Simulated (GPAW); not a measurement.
# Cost against accuracy in the optics of AlN

Aim: to see which settings the spectrum of AlN depends on, and what each costs. The cell comes from an older database entry, whose edges can differ from later determinations, mostly by under a per cent.

Program: GPAW 26.7.0. Level of theory: DFT, PBE, plane-wave PAW (GPAW data sets), scalar-relativistic, RPA, optical limit. Results are calculated unless marked as measured.

The database entry behind the starting cell differs from later determinations by our own check (inner coordinate u about 0.002 short), so it need not match the best structure at ambient conditions.

### Step 1. Set-up

It takes space group P6_3mc (No. 186, hexagonal). Conventional cell: a = 3.113 Å, b = 3.113 Å, c = 4.981 Å, α = 90.00°, β = 90.00°, γ = 120.00°. Nearest to Al lie 4 N at 1.89 Å. N has 4 Al at 1.89 Å nearest. Farther neighbours and most contacts between anions are not listed.

Structure file:

```cif
data_structure
_symmetry_space_group_name_H-M 'P6_3mc'
_symmetry_Int_Tables_number 186
_cell_length_a 3.1130
_cell_length_b 3.1130
_cell_length_c 4.9810
_cell_angle_alpha 90.000
_cell_angle_beta 90.000
_cell_angle_gamma 120.000
_cell_volume 41.80
loop_
_atom_site_label
_atom_site_type_symbol
_atom_site_symmetry_multiplicity
_atom_site_Wyckoff_symbol
_atom_site_fract_x
_atom_site_fract_y
_atom_site_fract_z
_atom_site_occupancy
Al1 Al 2 b 0.66667 0.33333 0.50000 1
N1 N 2 b 0.66667 0.33333 0.88000 1
```

### Step 2. Bands for the response

At the fixed density, many empty bands are solved on the mesh of the response, since the spectrum sums over them.

This step: DFT, PBE, plane-wave PAW (GPAW data sets), scalar-relativistic, bands at fixed density (GPAW 26.7.0).

Input file nscf.py:

```python
from ase.dft.bandgap import bandgap
from gpaw import GPAW, FermiDirac

calc = GPAW('gs.gpw').fixed_density(kpts={'size': (12, 12, 7), 'gamma': True}, nbands=39, convergence={'bands': 33},
                                    occupations=FermiDirac(0.001), txt='nscf.txt')
print('gap (eV)', bandgap(calc, output=None)[0])
print('direct gap (eV)', bandgap(calc, direct=True, output=None)[0])
print('top band over the Fermi level (eV)', min(calc.get_eigenvalues(kpt=k)[32] for k in range(len(calc.get_ibz_k_points()))) - calc.get_fermi_level())
calc.write('full.gpw', mode='all')
```

On the command line:

```sh
$ OMP_NUM_THREADS=1 python nscf.py
```

Numbers of over 12 decimals in the logs are rounded to 6 here.

The log of the run:

```text
Diagonalizing LCAO Hamiltonian
Converting LCAO to pw mode
convergence criteria:
- Maximum integral of absolute [eigenst]ate change: 4e-08 eV^2 / valence electron
maximum number of iterations: 150

SCF iterations
|iter     |      energy | eigst |  dens |
|iter:   1||             | +3.36 |       |
|iter:   2||             | +1.85 |       |
|iter:   3||             | +0.75 |       |
[...]
|iter:  11||             | -6.22 |       |
|iter:  12||             | -6.92 |       |
|iter:  13||             | -7.49c|       |
SCF steps: 13
  __  _  _
 | _ |_)|_||  |
 |__||  | ||/\| - 26.7.0

Versions:
  Python: 3.12.14
  ASE:    3.29.0
  Numpy:  2.5.5
  Scipy:  1.18.1
  Libxc:  7.0.0

Input parameters:
  mode=PW(ecut=550.0),
  convergence={'bands': 33},
  gpts=array([18, 18, 27]),
  kpts=MonkhorstPack(size=(12, 12, 7), gamma=True),
  maxiter=150,
  nbands=39,
  occupations=Occupations(name='fermi-dirac', width=0.001, fixmagmom=False),
  parallel={},
  xc=XC(name='PBE')

--- standard output ---
gap (eV) 4.172592
direct gap (eV) 4.172592
top band over the Fermi level (eV) 30.620178
```

Wall time 2.2 min (1 thread of Arm Neoverse V1, shared host); peak memory 0.26 GiB.

This step gave:

| Quantity | Value |
| --- | --- |
| gap on the k-mesh | 4.173 eV |
| direct gap on the mesh | 4.173 eV |

### Step 3. Dielectric function, RPA

Local fields let the induced charge screen the field inside the cell, which as a rule lowers ε, most along directions where the density is uneven.

This step: DFT, PBE, plane-wave PAW (GPAW data sets), scalar-relativistic, RPA, optical limit (GPAW 26.7.0).

Input file df.py:

```python
from gpaw.response.df import DielectricFunction

df = DielectricFunction('full.gpw', frequencies={'type': 'nonlinear', 'domega0': 0.03, 'omega2': 8},
                        ecut=70,
                        eta=0.12,
                        nbands=33,
                        txt='df.txt')
for direction in ['x', 'z']:
    df.get_dielectric_function(xc='RPA', direction=direction, filename=f'df_{direction}.csv')
```

On the command line:

```sh
$ OMP_NUM_THREADS=1 python df.py
```

The log of the run:

```text
Using integrator: PointIntegrator
NonLinearFrequencyDescriptor(from 0.000 to 50.231 eV, 466 points)
Nonperiodic BCs:  [False False False]
Using integrator: PointIntegrator
NonLinearFrequencyDescriptor(from 0.000 to 50.231 eV, 466 points)
Nonperiodic BCs:  [False False False]

Calculating chi0 body with:
    Ground state adapter containing:
    Number of spins: 1
    Number of kpoints: 1008
    Number of irreducible kpoints: 112
    Number of completely occupied states: 8
    Number of partially occupied states: 8

    Linear response parametrization:
    q_c: [0.0, 0.0, 0.0]
[...]
Calculating chi0 optical extensions with:
    Ground state adapter containing:
    Number of spins: 1
    Number of kpoints: 1008
    Number of irreducible kpoints: 112
    Number of completely occupied states: 8
    Number of partially occupied states: 8

    Linear response parametrization:
    Number of frequency points: 466
    Planewave cutoff: 70.0
    Number of bands: 33
    Number of planewaves: 55
    Broadening (eta): 0.12
Integrating chi0 head and wings.

Symmetries of q_c:
    Direct symmetries (Uq -> q): 6
    Indirect symmetries (TUq -> q): 6
In total 12 allowed symmetries.

112 groups of equivalent kpoints. 88.888889% reduction.

Integral kind: spectral function wings
```

It took 14 s on 1 thread; peak memory 0.27 GiB.

Read-outs, printed or worked out from the files:

* electronic dielectric constant ε∞, mean over x, y and z (by symmetry where fewer were run): 4.315
* main peak of Im epsilon, first axis: 7.969 eV

The Im ε has structure finer than the step of the table below, so its rows give means over 0.5 eV, whole bins alone (the curve runs from 0 to 14.0 eV). Peaks (eV: height): E ∥ x 7.97: 8.45, 8.58: 6.49; E ∥ z 6.71: 8.88, 8.77: 4.65, 9.68: 5.68, 11.87: 5.23.

Values under the direct gap are tails of Lorentzian lines. Im ε against photon energy; means over each step:

```
photon energy (eV)    E ∥ x    E ∥ z
               0.5  0.00539  0.00639
               1.0   0.0111   0.0132
               1.5   0.0175   0.0210
               2.0   0.0252   0.0304
               2.5   0.0351   0.0428
               3.0   0.0489   0.0610
               3.5   0.0718   0.0942
               4.0    0.139    0.244
               4.5    0.433    0.701
               5.0     1.00     1.03
               5.5     1.12     1.66
               6.0     2.31     3.55
               6.5     4.09     7.56
               7.0     5.77     8.02
               7.5     6.67     7.26
               8.0     7.61     5.19
               8.5     6.07     3.46
               9.0     4.95     3.71
               9.5     4.01     5.12
              10.0     3.72     4.81
              10.5     3.85     3.94
              11.0     3.94     3.26
              11.5     3.56     3.45
              12.0     4.06     4.83
              12.5     4.24     4.25
              13.0     4.16     4.17
              13.5     3.59     3.09
```

### Step 4. ALDA kernel with scissors of 2 eV

ALDA on top of RPA lets exchange and correlation respond too.

This step: DFT, PBE, plane-wave PAW (GPAW data sets), scalar-relativistic, linear-response TDDFT with the ALDA kernel, optical limit (GPAW 26.7.0).

Edit df.py of step 3 so:

```diff
@@ -6,4 +6,5 @@
                         nbands=33,
+                        eshift=2,
                         txt='df.txt')
 for direction in ['x', 'z']:
-    df.get_dielectric_function(xc='RPA', direction=direction, filename=f'df_{direction}.csv')
+    df.get_dielectric_function(xc='ALDA', direction=direction, filename=f'df_{direction}.csv')
```

On the command line:

```sh
$ OMP_NUM_THREADS=1 python df.py
```

The log of the run:

```text
Using integrator: PointIntegrator
NonLinearFrequencyDescriptor(from 0.000 to 50.231 eV, 466 points)
Nonperiodic BCs:  [False False False]
Using integrator: PointIntegrator
NonLinearFrequencyDescriptor(from 0.000 to 50.231 eV, 466 points)
Nonperiodic BCs:  [False False False]

Calculating chi0 body with:
    Ground state adapter containing:
    Number of spins: 1
    Number of kpoints: 1008
    Number of irreducible kpoints: 112
    Number of completely occupied states: 8
    Number of partially occupied states: 8

    Linear response parametrization:
    q_c: [0.0, 0.0, 0.0]
[...]
Calculating chi0 optical extensions with:
    Ground state adapter containing:
    Number of spins: 1
    Number of kpoints: 1008
    Number of irreducible kpoints: 112
    Number of completely occupied states: 8
    Number of partially occupied states: 8

    Linear response parametrization:
    Number of frequency points: 466
    Planewave cutoff: 70.0
    Number of bands: 33
    Number of planewaves: 55
    Broadening (eta): 0.12
Integrating chi0 head and wings.

Symmetries of q_c:
    Direct symmetries (Uq -> q): 6
    Indirect symmetries (TUq -> q): 6
In total 12 allowed symmetries.

112 groups of equivalent kpoints. 88.888889% reduction.

Integral kind: spectral function wings
```

Elapsed: 19 s, on 1 thread; peak memory 0.5 GiB.

This step gave:

```
electronic dielectric constant ε∞, mean over x, y and z (by symmetry where fewer were run) : 3.839
main peak of Im epsilon, first axis                                                        : 9.941 eV
```

The runs together, line E ∥ x. Table of Im ε, E ∥ x by photon energy; read off at these points:

```
photon energy (eV)  base run  ALDA kernel with scissors of 2 eV
              0.00         0                                  0
              0.50   0.00538                            0.00292
              1.00    0.0111                            0.00593
              1.50    0.0175                            0.00915
              2.00    0.0251                             0.0127
              2.50    0.0349                             0.0167
              3.00    0.0486                             0.0215
              3.50    0.0707                             0.0273
              4.00     0.125                             0.0348
              4.50     0.343                             0.0448
              5.00     0.855                             0.0594
              5.50     0.966                             0.0836
              6.00      2.46                              0.144
              6.50      4.36                              0.389
              7.00      5.70                              0.987
              7.50      6.58                               1.14
              8.00      8.34                               2.87
              8.50      6.34                               5.29
              8.58      6.49                               5.67
              9.00      4.88                               6.86
              9.50      3.99                               7.47
             10.00      3.73                               8.60
             10.50      3.73                               6.40
             10.88      4.33                               5.02
             11.00      3.99                               4.55
             11.50      3.43                               3.81
             12.00      4.02                               3.79
             12.50      4.35                               3.88
             13.00      4.36                               4.18
             13.50      3.53                               3.63
```

ε∞ goes from 4.31 to 3.84 and the main peak goes from 7.97 to 9.94 eV, at about the same cost with the bands' step included (this step alone took 19 s, against 14 s). Kernel and scissors change together here, so their effects are mixed.

### Step 5. Summary of results

```
electronic dielectric constant ε∞, mean over x, y and z (by symmetry where fewer were run) (RPA) : 4.31
main peak of Im epsilon, first axis                                                              : 7.97 eV
```

In words: ε∞ moves in “ALDA kernel with scissors of 2 eV” (-11 %). On the mesh the gap is 4.17 eV and the least direct gap 4.17 eV. In the base spectrum excitons and phonon-assisted transitions are missing; PBE gaps are as a rule too small, which pulls the onset down and ε∞ up. The sum runs over mesh points, so small or evenly spaced maxima can still be ripples of the mesh.

[Machine, clock and banner lines and Python warnings are left out of the logs.]

[Logs are printed without paths, hosts, clocks, repeated set-up lines and the standing remarks that a program may print on its own settings, such as how far it seeks lower states.]

[Hosts, paths, dates, database ids (printed as entryN), source tags and the programs' standing remarks are cut or masked in the printed files.]
